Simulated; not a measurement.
# HfS2 (model structure) sheet: optical absorption

A sheet has no bulk dielectric constant, so the results for HfS2 (model structure) are given per area. The structure is a model built here, which may or may not match a known phase.

Main program and level: unnamed code; DFT, PBE, plane-wave PAW, default files, scalar-relativistic, independent-particle optical response without local fields.

This is a report of a sequence of runs, with most program output left out.

## Step 1: The starting structure

The cell holds 3 atoms: 1 Hf and 2 S. Cell: a = 3.549 Å, b = 3.549 Å, c = 29.615 Å, α = 90.0°, β = 90.0°, γ = 60.0°. All Ti replaced by Hf in a single layer of TiS2. Vacuum lies along c. The height across the vacuum is the one that the program set for its solve, not the one typed.

## Step 2: Relaxation

The structure was built or cut out here, so it is relaxed before any spectrum is computed.

This step: DFT, PBE, plane-wave PAW, default files, scalar-relativistic, relaxation.

input.yaml reads:

```yaml
crystal:
  lattice:
    - [3.54945476, 0.0, 0.0]
    - [1.77486281, 3.07383979, 0.0]
    - [0.0, 0.0, 18.80506101]
  atoms:
    - { symbol: Hf, position: [0.0, 0.0, 0.50008804] }
    - { symbol: S, position: [0.33278501, 0.33278501, 0.57730387] }
    - { symbol: S, position: [0.66604039, 0.66604039, 0.42269613] }
  periodic: [true, true, false]
kpoints:
  mp_grid: { grid: [9, 9, 1] }
scf:
  occupations: { method: fermi_dirac, width: 0.05 }
hamiltonian:
  xc: pbe
  pseudopotentials: { kind: paw }
output:
  forces: true
  stress: true
relax:
  f_tol: 0.02
  max_steps: 50
  cell: {}
```

Launch:

```bash
$ dft run input.yaml --threads 4 --pin off --max-ram 8192MiB --backend cpu --events-out ev --progress --plain --runs-dir out
```

The job ended after 7.9 s (4 threads of AMD EPYC 9R45, shared host; peak memory 0.72 GiB; 30 s of CPU time).

With the open boundary the program solves in a cell lengthened to 29.6 Å along the normal; volumes below are of that cell.

Relaxation path:

```csv
step,energy less that of the first step (eV),largest force component (eV/Å),volume (Å³)
1,0.0000,0.5118,323.11
2,-0.0705,0.2275,340.92
3,-0.0724,0.1219,344.94
4,-0.0750,0.0079,342.14
5*,-0.0756,0.0076,342.14
```

Relaxation steps marked * repeat the geometry before them on a plane-wave basis chosen anew for their cell, so energy and pressure can jump there.

Forces are held to the 2 operations that the run works with; a distortion that breaks them can't arise in this run.

```csv
cell as run,before,after,change
a (Å),3.549,3.652,+2.9 %
b (Å),3.549,3.652,+2.9 %
```

The relaxed structure:

```cif
data_structure
_symmetry_space_group_name_H-M 'P 1'
_symmetry_Int_Tables_number 1
_cell_length_a 3.6525
_cell_length_b 3.6525
_cell_length_c 29.6148
_cell_angle_alpha 90.000
_cell_angle_beta 90.000
_cell_angle_gamma 60.000
_cell_volume 342.14
loop_
_atom_site_label
_atom_site_type_symbol
_atom_site_fract_x
_atom_site_fract_y
_atom_site_fract_z
_atom_site_occupancy
Hf1 Hf 0.99966 0.99966 0.31751 1
S2 S 0.33291 0.33291 0.36632 1
S3 S 0.66625 0.66625 0.26871 1
```

The relaxation ends with a largest force component of 0.0076 eV/Å.

## Step 3: Ground state and bands

First the ground state: is it a metal or has it a gap?

This step: DFT, PBE, plane-wave PAW, default files, scalar-relativistic, ground state.

The cell differs from the one that the last finished run ended in (c 29.615 → 17.890 Å).

input.yaml reads:

```yaml
crystal:
  lattice:
    - [3.6524517615, -8.11425e-05, 0.0]
    - [1.8262949709, 3.1630761224, 0.0]
    - [0.0, 0.0, 17.89]
  atoms:
    - { symbol: Hf, position: [-0.0003384928, -0.0003384928, 0.5000007452] }
    - { symbol: S, position: [0.332914564, 0.332914564, 0.5807914613] }
    - { symbol: S, position: [0.6662493288, 0.6662493288, 0.4192085387] }
kpoints:
  mp_grid: { grid: [8, 8, 1] }
  band_path:
    path:
      - [0.0, 0.0, 0.0]
      - [0.0, -0.5, 0.0]
      - [0.33333333, -0.33333333, 0.0]
      - [0.0, 0.0, 0.0]
    npoints: 20
scf:
  occupations: { method: fermi_dirac, width: 0.05 }
  n_extra_bands: 7
hamiltonian:
  xc: pbe
  pseudopotentials: { kind: paw }
output:
  forces: true
  stress: true
  populations: true
  write_bands: true
```

Wall time 2.1 s (4 threads); peak memory 0.64 GiB; 7.9 s of CPU time.

This step gave:

```
free energy                  : -17530.2040 eV
Fermi energy                 : -0.8006 eV
gap by band count            : 1.311 eV
electrons                    : 38
symmetry operations          : 2
gap on the path              : 1.311 eV
least direct gap on the path : 2.072 eV
```

There is a gap, 1.31 eV on the path, so no carriers' term is needed. The cell is left with forces up to 0.01 eV/Å after its relaxation.

Electronic bands along the path, in eV, zero at the Fermi level; v1 is the highest filled band, c1 the lowest empty one:

| point | v4 | v3 | v2 | v1 | c1 | c2 | c3 | c4 |
| --- | --- | --- | --- | --- | --- | --- | --- | --- |
| Γ | -3.24 | -1.46 | -0.64 | -0.64 | 1.43 | 1.43 | 2.18 | 4.67 |
| halfway | -2.99 | -2.97 | -1.52 | -1.13 | 1.06 | 2.69 | 3.05 | 4.39 |
| M | -3.02 | -2.86 | -1.88 | -1.69 | 0.67 | 3.44 | 3.49 | 5.58 |
| halfway | -2.99 | -2.82 | -2.48 | -1.97 | 1.49 | 3.19 | 3.28 | 4.98 |
| K | -4.01 | -2.45 | -2.45 | -2.38 | 2.14 | 2.99 | 2.99 | 5.27 |
| halfway | -3.29 | -2.73 | -2.17 | -1.17 | 1.78 | 2.04 | 3.46 | 4.39 |
| Γ | -3.24 | -1.46 | -0.64 | -0.64 | 1.43 | 1.43 | 2.18 | 4.67 |

## Step 4: Spectrum

The spectrum is a sum over vertical transitions between filled and empty bands at the fixed density, so many empty bands are needed.

This step: DFT, PBE, plane-wave PAW, default files, scalar-relativistic, independent-particle optical response without local fields.

input.yaml, the sections that differ from step 3:

```yaml
kpoints:
  mp_grid: { grid: [8, 8, 1] }
scf:
  occupations: { method: fixed }
output:
  optics:
    e_range: [0, 10]
    de: 0.05
    sigma: 0.1
    nscf_kmesh: { grid: [16, 16, 1] }
    bands: { spectra_wanted_up_to: 10 }
# crystal, hamiltonian: as in step 3
```

It took 18 s on 4 threads; peak memory 1.5 GiB; 69 s of CPU time.

Numbers from this step:

| Quantity | Value |
| --- | --- |
| static polarisability along x | 4.486 Å |
| onset (0.5 % absorbance, or the direct gap if higher) | 2.072 eV |
| strongest absorbance peak | 2.569 eV |
| peak absorbance | 20.71 % |
| least direct gap on the mesh | 2.072 eV |
| bands summed | 41 |
| spectra valid up to | 13.93 eV |
| program's estimate of the k-sum error in Im epsilon | 0.18 % |
| electrons in the f-sum | 19.87 |

The absorbance of the free sheet, E ∥ x or y has structure finer than the step of the table below, so its rows give means over 0.25 eV, whole bins alone (the curve runs from 0 to 10 eV). Peaks (eV: height): 2.550: 20.6, 4.600: 7.10, 5.350: 18.5, 6.350: 18.4, 8.800: 12.0, 9.800: 11.6.

The absorbance of the free sheet, E ∥ x or y by photon energy; means over each step:

| photon energy (eV) | absorbance of the free sheet, E ∥ x or y (%) |
| --- | --- |
| 1.75 | 0.00173 |
| 2.00 | 1.02 |
| 2.25 | 6.75 |
| 2.50 | 18.0 |
| 2.75 | 14.1 |
| 3.00 | 8.28 |
| 3.25 | 5.41 |
| 3.50 | 3.78 |
| 3.75 | 3.01 |
| 4.00 | 3.09 |
| 4.25 | 3.68 |
| 4.50 | 5.85 |
| 4.75 | 4.69 |
| 5.00 | 5.64 |
| 5.25 | 13.9 |
| 5.50 | 16.0 |
| 5.75 | 13.5 |
| 6.00 | 14.9 |
| 6.25 | 16.8 |
| 6.50 | 15.0 |
| 6.75 | 13.4 |
| 7.00 | 14.8 |
| 7.25 | 12.9 |
| 7.50 | 10.3 |
| 7.75 | 9.20 |
| 8.00 | 10.4 |
| 8.25 | 8.93 |
| 8.50 | 8.79 |
| 8.75 | 11.2 |
| 9.00 | 10.2 |
| 9.25 | 9.21 |
| 9.50 | 9.17 |
| 9.75 | 11.0 |

The Im polarisability per area, E ∥ x or y has structure finer than the step of the table below, so its rows give means over 0.5 eV, whole bins alone (the curve runs from 0 to 10 eV). Peaks (eV: height): 2.55: 16.3, 5.35: 6.76.

Im polarisability per area, E ∥ x or y against photon energy; means over each step:

photon energy (eV), Im polarisability per area, E ∥ x or y (Å) and a bar:
```
      1.5        0.0 
      2.0        1.3 ###
      2.5       11.7 ##############################
      3.0        5.0 #############
      3.5        1.8 #####
      4.0        1.3 ###
      4.5        2.0 #####
      5.0        2.2 ######
      5.5        5.4 ##############
      6.0        4.6 ############
      6.5        4.4 ###########
      7.0        3.8 ##########
      7.5        2.4 ######
      8.0        2.1 ######
      8.5        1.9 #####
      9.0        2.0 #####
      9.5        1.7 ####
```

The Re polarisability per area, E ∥ x or y by photon energy:

photon energy (eV), Re polarisability per area, E ∥ x or y (Å) and a bar from the least value:
```
      0.0        4.5 #################
      0.5        4.6 ##################
      1.0        5.0 ##################
      1.5        5.8 #####################
      2.0        9.4 ##############################
      2.5        8.2 ###########################
      3.0       -2.2 
      3.5       -0.2 #####
      4.0        1.5 ##########
      4.5        2.8 #############
      5.0        4.0 ################
      5.5        0.9 ########
      6.0        1.3 #########
      6.5       -1.4 ##
      7.0       -1.0 ###
      7.5       -1.6 ##
      8.0       -1.1 ###
      8.5       -0.6 ####
      9.0       -1.0 ###
      9.5       -0.7 ####
     10.0       -1.2 ###
```

## Step 5: Static response with local fields

A static field by perturbation theory: the induced potential is included, and the Born charges come with it.

This step: DFT, PBE, plane-wave PAW, default files, scalar-relativistic, static field response by perturbation theory with local fields.

input.yaml, the sections that differ from step 4:

```yaml
crystal:
  lattice:
    - [3.6524517615, -8.11425e-05, 0.0]
    - [1.8262949709, 3.1630761224, 0.0]
    - [0.0, 0.0, 17.89]
  atoms:
    - { symbol: Hf, position: [-0.0003384928, -0.0003384928, 0.5000007452] }
    - { symbol: S, position: [0.332914564, 0.332914564, 0.5807914613] }
    - { symbol: S, position: [0.6662493288, 0.6662493288, 0.4192085387] }
  periodic: [true, true, false]
dielectric: {}
# kpoints, scf, hamiltonian: as in step 4
# output: removed
```

The job ended after 27 s (4 threads; peak memory 1.6 GiB; 1.7 min of CPU time).

Numbers from this step:

- static polarisability along x: 4.167 Å

Polarisability per area with local fields (Å):

```
4.17 0.00 0.00
0.00 4.17 0.00
0.00 0.00 0.37
```

Diagonal elements. Born, by row:

```csv
atom,Z*xx (e),Z*yy (e),Z*zz (e)
Hf1,6.701,6.709,0.417
S2,-3.351,-3.354,-0.208
S3,-3.35,-3.355,-0.209
```

The principal values of the polarisability per area with local fields are 0.37, 4.17 and 4.17 Å.

## Step 6: Summary of results

| Property | Result |
| --- | --- |
| gap on the path | 1.31 eV |
| least direct gap on the path | 2.07 eV |
| static polarisability along x | 4.49 Å |
| onset (0.5 % absorbance, or the direct gap if higher) | 2.07 eV |
| strongest absorbance peak | 2.57 eV |
| peak absorbance | 20.7 % |
| static polarisability along x (static response with local fields) | 4.17 Å |

At this level (PBE, independent particles) the HfS2 sheet has a static in-plane polarisability of 4.49 Å (4.17 Å with local fields) and absorbs 6.0 % of green light at normal incidence. The gap is indirect (1.31 eV), so absorption without phonons can begin only at the direct gap of 2.07 eV. Lines 0.1 eV wide carry a tail of absorption under the direct gap, past the threshold already at 1.99 eV. In the base run the highest peak of the absorbance is 20.7 % of normally incident light, at 2.57 eV (E ∥ x, up to 10 eV). With local fields and the functional's kernel the static response is 4.17 against 4.49 for independent particles (-7 %). In the base spectrum excitons and phonon-assisted transitions are missing, and so are local fields; PBE gaps are as a rule too small, which pulls the onset down and the polarisability up. In the base run ε includes the program's bounded estimate of what the bands above those summed add. Spin-orbit coupling is left out although heavy atoms are present. In the base run the cell is 17.9 Å high, and the in-plane polarisability is (ε − 1) times that height over 4π; a run in another cell uses its own height.

[Logs are printed without paths, hosts, clocks, repeated set-up lines and the standing remarks that a program may print on its own settings, such as how far it seeks lower states.]

[Hosts, paths, dates, database ids (printed as entryN), source tags and the programs' standing remarks are cut or masked in the printed files.]
